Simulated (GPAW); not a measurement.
# N K ELNES/XANES of Nb2N (P-3m1) from DFT, part 2 of 3

Aim: the near-edge shape at the N K edge of Nb2N (P-3m1), and what the core hole does to it.

GPAW 26.7.0; X-ray absorption from dipole matrix elements to empty bands, plane-wave PAW LDA.

So far. Step 2 (The field without a hole): The mesh shows no gap, so the system is treated as a metal and the core electron is put at the Fermi level (neutral cell). Step 3 (Spectrum without a core hole, N atom 3): Main maxima below 24 eV (height): 1.8 eV (2.02), 5.0 eV (1.97), 10.8 eV (1.05) and 13.8 eV (0.83). A K edge sees empty p states; the first features are N p mixed into the empty d states of the Nb neighbours, and the broad ones above probably into the cations' higher empty bands.

**5. Spectrum with XCH, N atom 3**

The holes are 5.5 Å apart. In GPAW the data set carries the hole's charge, so charge=0 means a charged cell and charge=-1 a neutral one. The excited electron is kept in the cell, where it fills the lowest empty states and screens the hole. After the field has converged, empty bands are computed with the density fixed and the dipole matrix elements are summed.

Input file xas.py:

```python
import numpy as np
from ase import Atoms
from ase.parallel import parprint, paropen
from gpaw import GPAW, PW, FermiDirac, Mixer, MixerDif, setup_paths
from gpaw.test import gen
setup_paths.insert(0, '.')
gen('N', name='fch1s', xcname='LDA', corehole=(1, 0, 1), write_xml=True)
from gpaw.mpi import world
world.barrier()

atoms = Atoms('Nb6N3',
    cell=[[-0, -5.46881197, 0],
     [4.73613009, -2.73440598, 0],
     [-1.57871003, 2.73440598, 4.856693]],
    scaled_positions=[[0.91586, 0.24919333, 0.74758],
     [0.24919333, 0.58252667, 0.74758],
     [0.58252667, 0.91586, 0.74758],
     [0.75080667, 0.41747333, 0.25242],
     [0.08414, 0.75080667, 0.25242],
     [0.41747333, 0.08414, 0.25242],
     [0.16666667, 0.16666667, 0.5],
     [0.5, 0.5, 0.5],
     [0.83333333, 0.83333333, 0.5]],
    pbc=True)
atoms.calc = calc = GPAW(legacy_gpaw=True, mode=PW(500, force_complex_dtype=True), xc='LDA', setups={6: 'fch1s'},
    kpts={'size': (5, 5, 5), 'gamma': True}, occupations=FermiDirac(0.1),
    charge=-1, mixer=Mixer(0.1, 5, 50), maxiter=150,
    convergence={'density': 0.0001, 'eigenstates': 1e-6}, txt='scf.txt')
energy = atoms.get_potential_energy() + calc.get_reference_energy()
ef = calc.get_fermi_level()
out = dict(energy=energy, fermi=ef, forces=atoms.get_forces().tolist())
parprint(f'all-electron energy {energy:.4f} eV, Fermi level {ef:.4f} eV')
ev = np.array([[calc.get_eigenvalues(k, s) for k in range(len(calc.get_ibz_k_points()))] for s in range(calc.get_number_of_spins())])
out['homo'], out['lumo'], out['counts'] = ev[ev < ef].max(), ev[ev > ef].min(), sorted(set((ev < ef).sum((0, 2)).tolist()))
out['filled'] = (ev[:, 0] < ef).sum(1).tolist()

from ase.units import Ha
from gpaw.xas import dipole_matrix_elements
nb = int(calc.get_number_of_electrons() / 2) + 108
top, nb = nb, nb + 8 + nb // 12
nscf = calc.fixed_density(kpts={'size': (6, 6, 6), 'gamma': True}, nbands=nb,
    convergence={'bands': top, 'eigenstates': 5e-3}, maxiter=60, txt='nscf.txt')
cell = atoms.cell.array
ops = [cell.T @ U.T @ np.linalg.inv(cell.T) for U in nscf.wfs.kd.symmetry.op_scc]
E = np.arange(-6, 34, 0.1)
fwhm = np.interp(E, [4, 25], [0.9, 3.5])
Y, X, zero, highest = 0, 0, 1e9, 1e9
for spin in range(nscf.get_number_of_spins()):
    wfs = nscf.wfs
    mine = wfs.bd.get_slice()  # this rank's bands
    A = dipole_matrix_elements(wfs.setups[6])
    eps = np.zeros((wfs.kd.nibzkpts, nb))
    d = np.zeros((3, A.shape[1], wfs.kd.nibzkpts, nb), complex)
    for kpt in wfs.kpt_u:
        if kpt.s == spin and 6 in kpt.P_ani:
            eps[kpt.k, mine] = kpt.eps_n * Ha
            d[:, :, kpt.k, mine] = (kpt.weight * wfs.nspins / 2) ** 0.5 * np.inner(A, kpt.P_ani[6])
    world.sum(eps)
    world.sum(d)
    T = np.einsum('amkn,bmkn->abkn', d, d.conj()).real
    T = sum(np.einsum('ai,ijkn,bj->abkn', R, T, R) for R in ops) / len(ops)
    empty = eps > ef
    zero, highest = min(zero, eps[empty].min()), min(highest, eps[:, top - 1].min())
    lines = [(eps, T, empty)] if spin == 0 else lines + [(eps, T, empty)]
for eps, T, empty in lines:
    f = np.einsum('aakn->akn', T).reshape(3, -1)
    x = eps.ravel() - zero
    w = np.interp(x, E, fwhm) / 2.35482
    g = np.exp(-0.5 * ((E[:, None] - x) / w) ** 2) / (w * (2 * np.pi) ** 0.5)
    Y = Y + (f * empty.ravel()) @ g.T
    X = X + (f * ~empty.ravel()) @ g.T
out.update(E=E.round(2).tolist(), xas=Y.tolist(), xes=X.tolist(), zero=zero, valid=highest - zero, nk=len(eps), nb=nb)
for i in range(0, len(E), 10):
    parprint(f'{E[i]:7.2f}', *(f'{v:10.3e}' for v in Y[:, i]))
import json
with paropen('out.json', 'w') as f:
    json.dump(out, f)
```

Launch:

```
$ OMP_NUM_THREADS=1 mpirun -n 4 gpaw python xas.py
```

Numbers of over 12 decimals in the logs are rounded to 6 here.

Output:

```text
Input parameters:
  charge: -1
  convergence: {density: 0.0001,
                eigenstates: 1e-06}
  kpts: {gamma: True,
         size: (5, 5, 5)}
  maxiter: 150
  mixer: {backend: pulay,
          beta: 0.1,
          method: separate,
          nmaxold: 5,
          weight: 50}
  mode: {ecut: 500.0,
         force_complex_dtype: True,
         name: pw}
  occupations: {fixmagmom: False,
                name: fermi-dirac,
                width: 0.1}
  setups: {6: fch1s}

Initialize ...

[... PAW data sets ...]

Reference energy: -626769.063434  # eV

Spin-paired calculation

[... convergence settings ...]
Symmetries present (total): 1
  [... symmetry matrices ...]

125 k-points: 5 x 5 x 5 Monkhorst-Pack grid
63 k-points in the irreducible part of the Brillouin zone
       k-points in crystal coordinates                weights
   0:     0.00000000    0.00000000    0.00000000          1/125
   1:     0.00000000    0.00000000    0.20000000          2/125
   2:     0.00000000    0.00000000    0.40000000          2/125
   3:     0.00000000    0.20000000   -0.40000000          2/125
   4:     0.00000000    0.20000000   -0.20000000          2/125
   5:     0.00000000    0.20000000    0.00000000          2/125
   6:     0.00000000    0.20000000    0.20000000          2/125
   7:     0.00000000    0.20000000    0.40000000          2/125
   8:     0.00000000    0.40000000   -0.40000000          2/125
   9:     0.00000000    0.40000000   -0.20000000          2/125
          ...
  62:     0.40000000    0.40000000    0.40000000          2/125

Wave functions: Plane wave expansion
  Cutoff energy: 500.000 eV
  Number of coefficients (min, max): 3162, 3210
  Pulay-stress correction: 0.000000 eV/Ang^3 (de/decut=0.000000)
  Using FFTW library
  Wavefunction extrapolation:
    Improved wavefunction reuse through dual PAW basis

Occupation numbers: Fermi-Dirac:
  width: 0.1000  # eV

Eigensolver
   Davidson(niter=2)

Densities:
  Coarse grid: 30*30*30 grid
  Fine grid: 60*60*60 grid
  Total Charge: 0.000000

Density mixing:
  Method: separate
  Backend: pulay
  Linear mixing parameter: 0.1
  old densities: 5
  Width of damping distribution: 1.1
  Damping of long wavelength oscillations: 50

[... Hamiltonian set-up ...]
Number of atoms: 9
Number of atomic orbitals: 90
Number of bands in calculation: 61
Number of valence electrons: 94
Bands to converge: occupied

... initialized

Initializing position-dependent things.

Density initialized from atomic densities
Creating initial wave functions:
  61 bands from LCAO basis set

              Nb
           N
        Nb      Nb
             N
          Nb      Nb
               N
            Nb

Atomic positions and initial magnetic moments

Positions:
   0 Nb    -0.000000   -3.645875    3.630767    ( 0.0000,  0.0000,  0.0000)
   1 Nb     1.578710   -0.911469    3.630767    ( 0.0000,  0.0000,  0.0000)
   2 Nb     3.157420   -3.645875    3.630767    ( 0.0000,  0.0000,  0.0000)
   3 Nb     1.578710   -4.557343    1.225926    ( 0.0000,  0.0000,  0.0000)
   4 Nb     3.157420   -1.822937    1.225926    ( 0.0000,  0.0000,  0.0000)
   5 Nb    -0.000000   -1.822937    1.225926    ( 0.0000,  0.0000,  0.0000)
   6 N      0.000000   -0.000000    2.428346    ( 0.0000,  0.0000,  0.0000)
   7 N      1.578710   -2.734406    2.428346    ( 0.0000,  0.0000,  0.0000)
   8 N      3.157420   -5.468812    2.428346    ( 0.0000,  0.0000,  0.0000)

Unit cell:
           periodic     x           y           z      points  spacing
  1. axis:    yes    0.000000   -5.468812    0.000000    30     0.1501
  2. axis:    yes    4.736130   -2.734406    0.000000    30     0.1501
  3. axis:    yes   -1.578710    2.734406    4.856693    30     0.1619

  Lengths:   5.468812   5.468812   5.792820
  Angles:  118.166384 118.166384  60.000000

Effective grid spacing dv^(1/3) = 0.1670

iter:   1  -135.468960
iter:   2  -126.442961   -0.54  -0.99
iter:   3  -117.988073   -0.07  -1.08
iter:   4  -118.167093   -1.40  -1.34
iter:   5  -117.289499   -1.34  -1.38
iter:   6  -117.692716   -0.81  -1.64
iter:   7  -117.230646   -1.12  -1.94
iter:   8  -117.239860   -1.46  -2.02
iter:   9  -117.067526   -2.17  -2.15
iter:  10  -117.058891   -2.54  -2.79
iter:  11  -117.057741c  -4.10  -2.91
iter:  12  -117.057221c  -4.07  -3.08
iter:  13  -117.058143c  -3.68  -3.33
iter:  14  -117.057154c  -3.90  -3.17
iter:  15  -117.057057c  -5.59  -3.60
iter:  16  -117.057093c  -5.31  -3.76
iter:  17  -117.057071c  -5.36  -3.81
iter:  18  -117.057069c  -7.20c -4.22c

Converged after 18 iterations.

Dipole moment: (-0.002739, 0.004744, -0.000000) |e|*Ang

Energy contributions relative to reference atoms: (reference = -626769.063434)

Kinetic:         +3.395705
Potential:      -41.075957
External:        +0.000000
XC:             -78.259251
Entropy (-ST):   -0.146543
Local:           -1.044295
SIC:             +0.000000
--------------------------
Free energy:   -117.130340
Extrapolated:  -117.057069

Showing only first 2 kpts
 Kpt  Band  Eigenvalues  Occupancy
  0    45     11.56781    1.98563
  0    46     11.98559    1.35881
  0    47     11.98559    1.35880
  0    48     12.01760    1.21218

  1    45     11.22018    1.99955
  1    46     12.06716    0.96766
  1    47     12.06717    0.96760
[...]
Fermi level: 12.06069

No gap
No difference between direct/indirect transitions

Forces in eV/Ang:
  0 Nb    0.03308    0.61701   -0.27688
  1 Nb    0.51776   -0.33704   -0.27686
  2 Nb   -0.55079   -0.27984   -0.27689
  3 Nb    0.55079    0.27984    0.27689
  4 Nb   -0.51776    0.33704    0.27686
  5 Nb   -0.03308   -0.61701    0.27688
  6 N    -0.00000    0.00000    0.00000
  7 N     0.00000   -0.00000    0.07275
  8 N    -0.00000    0.00000   -0.07275
Scalar-relativistic atomic LDA calculation for N (Nitrogen, Z=7)
Core hole in 1s state (1s occupation: 1.0)
300 radial gridpoints.
|------------------------------------------------|
|------------------------------------------------|
[... the atom generator's iteration count ...]

Energy contributions:
-------------------------
Kinetic:      +38.530757
XC:            -4.452581
Potential:    -72.816894
-------------------------
Total:        -38.738717

state      eigenvalue         ekin         rmax
-----------------------------------------------
1s^1.0 :   -16.643762    23.347388        0.145
2s^2.0 :    -1.332146     3.154276        0.915
2p^3.0 :    -0.925852     2.958273        0.782
-----------------------------------------------
(units: Bohr and Hartree)

Generating PAW setup
Kinetic energy of the core from tauc = 23.362075
Cutoffs:
rc(s)=1.140
rc(p)=1.000
rc(d)=1.090
rc(vbar)=1.120
rc(comp)=1.090
rc(nct)=1.140

Kinetic energy of the core states: 23.347388
Charge: 1.0
Core electrons: 1.0
Valence electrons: 5.0
Pseudo-core charge: 0.003881
Shape function alpha=8.417
Pseudo-electron charge 4.904142
state    eigenvalue         norm
--------------------------------
2s(2) :    -1.332146     1.098259
*s    :    -0.332146
2p(3) :    -0.925852     0.901248
*p    :     0.074148
*d    :     0.000000
--------------------------------

Diagonalizing with gridspacing h=0.050

state   all-electron     PAW
-------------------------------
2s:      -1.332146    -1.333594
2p:      -0.925852    -0.929974
*d:                   -0.063788
*f:                   -0.013854
-------------------------------
all-electron energy -626886.1205 eV, Fermi level 12.0607 eV
[...]
31.00  8.020e-05  8.020e-05  9.741e-05
  32.00  7.704e-05  7.704e-05  1.108e-04
  33.00  8.250e-05  8.250e-05  1.157e-04
```

Elapsed: 3 min, on 4 MPI ranks of Intel Xeon 6975P-C (Granite Rapids), shared host; peak memory 0.77 GiB; 12 min of CPU time.

The N K spectrum, N atom 3, excited-electron core hole (neutral cell) (energy from the lowest empty level; intensity scaled to a mean of 1 over the first 20 eV; polarised curves are means over the symmetry-equivalent atoms):

```csv
E (eV),isotropic,ε ⊥ c,ε ∥ c
-2.0,0.00,0.00,0.00
-1.0,0.01,0.01,0.01
0.0,1.11,1.20,0.93
1.0,2.67,2.60,2.81
2.0,1.95,1.77,2.30
3.0,1.54,1.40,1.81
4.0,1.73,1.85,1.51
5.0,1.35,1.64,0.76
6.0,0.64,0.72,0.47
7.0,0.65,0.55,0.86
8.0,0.72,0.58,0.98
9.0,0.75,0.69,0.88
10.0,0.94,0.90,1.03
11.0,0.89,0.97,0.72
12.0,0.76,0.94,0.40
13.0,0.81,0.98,0.48
14.0,0.75,0.78,0.70
15.0,0.67,0.61,0.79
16.0,0.65,0.58,0.78
17.0,0.56,0.50,0.67
18.0,0.45,0.39,0.55
19.0,0.44,0.37,0.58
20.0,0.53,0.43,0.73
21.0,0.62,0.51,0.83
22.0,0.69,0.60,0.85
23.0,0.71,0.67,0.80
24.0,0.72,0.72,0.71
25.0,0.73,0.79,0.61
26.0,0.76,0.89,0.52
27.0,0.80,0.96,0.46
28.0,0.80,0.96,0.46
29.0,0.75,0.87,0.52
30.0,0.70,0.73,0.64
31.0,0.68,0.63,0.77
32.0,0.70,0.61,0.88
```

Main maxima below 24 eV (height): 1.1 eV (2.69), 3.8 eV (1.74) and 10.3 eV (0.97). 

The total-energy difference is 402.73 eV. One term is added: -7.76 eV, since the hole is spin-paired here and a spin-polarised one costs that much less in the free atom (computed apart). The photon energy is then 394.97 eV. The functional leaves an error in such absolute values: in the free atom LDA prices this hole 3.5 eV below PBE (computed apart), and PBE is itself good to a few eV.

**6. Excitation energy, N atom 3**

With the excited electron kept in the cell the system stays neutral, and the energy difference is an excitation energy by itself. In a small cell that electron takes up a good share of the lowest empty band, or all of one, which shifts the value from the true onset. Here the hole and the electron are spin-polarised, as in the real final state.

Changed against the first core-hole run: core hole from spin-paired to spin-polarised.

Input file scf.py:

```python
import numpy as np
from ase import Atoms
from ase.parallel import parprint, paropen
from gpaw import GPAW, PW, FermiDirac, Mixer, MixerDif, setup_paths
from gpaw.test import gen
setup_paths.insert(0, '.')
gen('N', name='fch1s', xcname='LDA', corehole=(1, 0, 1), write_xml=True)
from gpaw.mpi import world
world.barrier()

atoms = Atoms('Nb6N3',
    cell=[[-0, -5.46881197, 0],
     [4.73613009, -2.73440598, 0],
     [-1.57871003, 2.73440598, 4.856693]],
    scaled_positions=[[0.91586, 0.24919333, 0.74758],
     [0.24919333, 0.58252667, 0.74758],
     [0.58252667, 0.91586, 0.74758],
     [0.75080667, 0.41747333, 0.25242],
     [0.08414, 0.75080667, 0.25242],
     [0.41747333, 0.08414, 0.25242],
     [0.16666667, 0.16666667, 0.5],
     [0.5, 0.5, 0.5],
     [0.83333333, 0.83333333, 0.5]],
    magmoms=[0.0, 0.0, 0.0, 0.0, 0.0, 0.0, 1.0, 0.0, 0.0],
    pbc=True)
atoms.calc = calc = GPAW(legacy_gpaw=True, mode=PW(500, force_complex_dtype=True), xc='LDA', setups={6: 'fch1s'},
    kpts={'size': (5, 5, 5), 'gamma': True}, occupations=FermiDirac(0.1),
    charge=-1, mixer=MixerDif(0.1, 5, 50), maxiter=150,
    convergence={'density': 0.0001, 'eigenstates': 1e-6}, txt='scf.txt')
energy = atoms.get_potential_energy() + calc.get_reference_energy()
ef = calc.get_fermi_level()
out = dict(energy=energy, fermi=ef, forces=atoms.get_forces().tolist(), magmoms=atoms.get_magnetic_moments().tolist())
parprint(f'all-electron energy {energy:.4f} eV, Fermi level {ef:.4f} eV')
ev = np.array([[calc.get_eigenvalues(k, s) for k in range(len(calc.get_ibz_k_points()))] for s in range(calc.get_number_of_spins())])
out['homo'], out['lumo'], out['counts'] = ev[ev < ef].max(), ev[ev > ef].min(), sorted(set((ev < ef).sum((0, 2)).tolist()))
out['filled'] = (ev[:, 0] < ef).sum(1).tolist()
import json
with paropen('out.json', 'w') as f:
    json.dump(out, f)
```

Launch:

```
$ OMP_NUM_THREADS=1 mpirun -n 4 gpaw python scf.py
```

Output:

```text
Input parameters:
  charge: -1
  convergence: {density: 0.0001,
                eigenstates: 1e-06}
  kpts: {gamma: True,
         size: (5, 5, 5)}
  maxiter: 150
  mixer: {backend: pulay,
          beta: 0.1,
          method: difference,
          nmaxold: 5,
          weight: 50}
  mode: {ecut: 500.0,
         force_complex_dtype: True,
         name: pw}
  occupations: {fixmagmom: False,
[...]
2s(2) :    -1.332146     1.098259
*s    :    -0.332146
2p(3) :    -0.925852     0.901248
*p    :     0.074148
*d    :     0.000000
--------------------------------

Diagonalizing with gridspacing h=0.050

state   all-electron     PAW
-------------------------------
2s:      -1.332146    -1.333594
2p:      -0.925852    -0.929974
*d:                   -0.063788
*f:                   -0.013854
-------------------------------
all-electron energy -626894.0536 eV, Fermi level 12.0614 eV
[key lines of the parts left out:]
Converged after 18 iterations.
Dipole moment: (-0.011151, 0.019313, -0.000000) |e|*Ang
Free energy:   -125.063407
Fermi level: 12.06138
```

Wall time 1.9 min (4 MPI ranks); peak memory 0.55 GiB; 7.6 min of CPU time.

The total-energy difference is 394.80 eV.

**7. Reference energy of the cell**

The cell and mesh change for the next run, so it gets a reference energy of its own.

Input file scf.py:

```python
import numpy as np
from ase import Atoms
from ase.parallel import parprint, paropen
from gpaw import GPAW, PW, FermiDirac, Mixer, MixerDif, setup_paths
from gpaw.test import gen
setup_paths.insert(0, '.')
gen('N', name='nch1s', xcname='LDA', corehole=(1, 0, 0), write_xml=True)
from gpaw.mpi import world
world.barrier()

atoms = Atoms('Nb2N',
    cell=[[1.57871003, -2.73440598, 0],
     [-1.57871003, -2.73440598, 0],
     [0, 0, -4.856693]],
    scaled_positions=[[0.66666667, 0.66666667, 0.25242],
     [0.33333333, 0.33333333, 0.74758],
     [0, 0, 0.5]],
    pbc=True)
atoms.calc = calc = GPAW(legacy_gpaw=True, mode=PW(500, force_complex_dtype=True), xc='LDA', setups={2: 'nch1s'},
    kpts={'size': (8, 8, 5), 'gamma': True}, occupations=FermiDirac(0.1),
    charge=0, mixer=Mixer(0.1, 5, 50), maxiter=150,
    convergence={'density': 0.0001, 'eigenstates': 1e-6}, txt='scf.txt')
energy = atoms.get_potential_energy() + calc.get_reference_energy()
ef = calc.get_fermi_level()
out = dict(energy=energy, fermi=ef, forces=atoms.get_forces().tolist())
parprint(f'all-electron energy {energy:.4f} eV, Fermi level {ef:.4f} eV')
ev = np.array([[calc.get_eigenvalues(k, s) for k in range(len(calc.get_ibz_k_points()))] for s in range(calc.get_number_of_spins())])
out['homo'], out['lumo'], out['counts'] = ev[ev < ef].max(), ev[ev > ef].min(), sorted(set((ev < ef).sum((0, 2)).tolist()))
out['filled'] = (ev[:, 0] < ef).sum(1).tolist()
import json
with paropen('out.json', 'w') as f:
    json.dump(out, f)
```

Output:

```text
Input parameters:
  convergence: {density: 0.0001,
                eigenstates: 1e-06}
  kpts: {gamma: True,
         size: (8, 8, 5)}
  maxiter: 150
  mixer: {backend: pulay,
          beta: 0.1,
          method: separate,
          nmaxold: 5,
          weight: 50}
  mode: {ecut: 500.0,
         force_complex_dtype: True,
         name: pw}
  occupations: {fixmagmom: False,
                name: fermi-dirac,
[...]
2s(2) :    -0.676924     1.071713
*s    :     0.323076
2p(3) :    -0.265967     0.952074
*p    :     0.734033
*d    :     0.000000
--------------------------------

Diagonalizing with gridspacing h=0.050

state   all-electron     PAW
-------------------------------
2s:      -0.676924    -0.677975
2p:      -0.265967    -0.268121
*d:                    0.048644
*f:                    0.076426
-------------------------------
all-electron energy -209096.2758 eV, Fermi level 11.9009 eV
[key lines of the parts left out:]
Converged after 14 iterations.
Dipole moment: (0.000000, 0.000000, -0.000000) |e|*Ang
Free energy:    -34.361701
Fermi level: 11.90092
```

Wall time 10 s (4 MPI ranks); peak memory 0.2 GiB.

(Continued in part 3 of 3.)

[Banner, clock and machine lines of the logs are left out without a mark of their own.]

[Logs are printed without paths, hosts, clocks, repeated set-up lines and the standing remarks that a program may print on its own settings, such as how far it seeks lower states.]

[Hosts, paths, dates, database ids (printed as entryN), source tags and the programs' standing remarks are cut or masked in the printed files.]

[Lists of maxima count a maximum above −3 eV only where it reaches 4 % of the highest in the window and stands out from its surroundings by 2 % of it (1.5 % where it reaches 55 %); shoulders and weaker maxima are passed over, and of the rest the first, up to two pre-edge ones and the few strongest are named.]
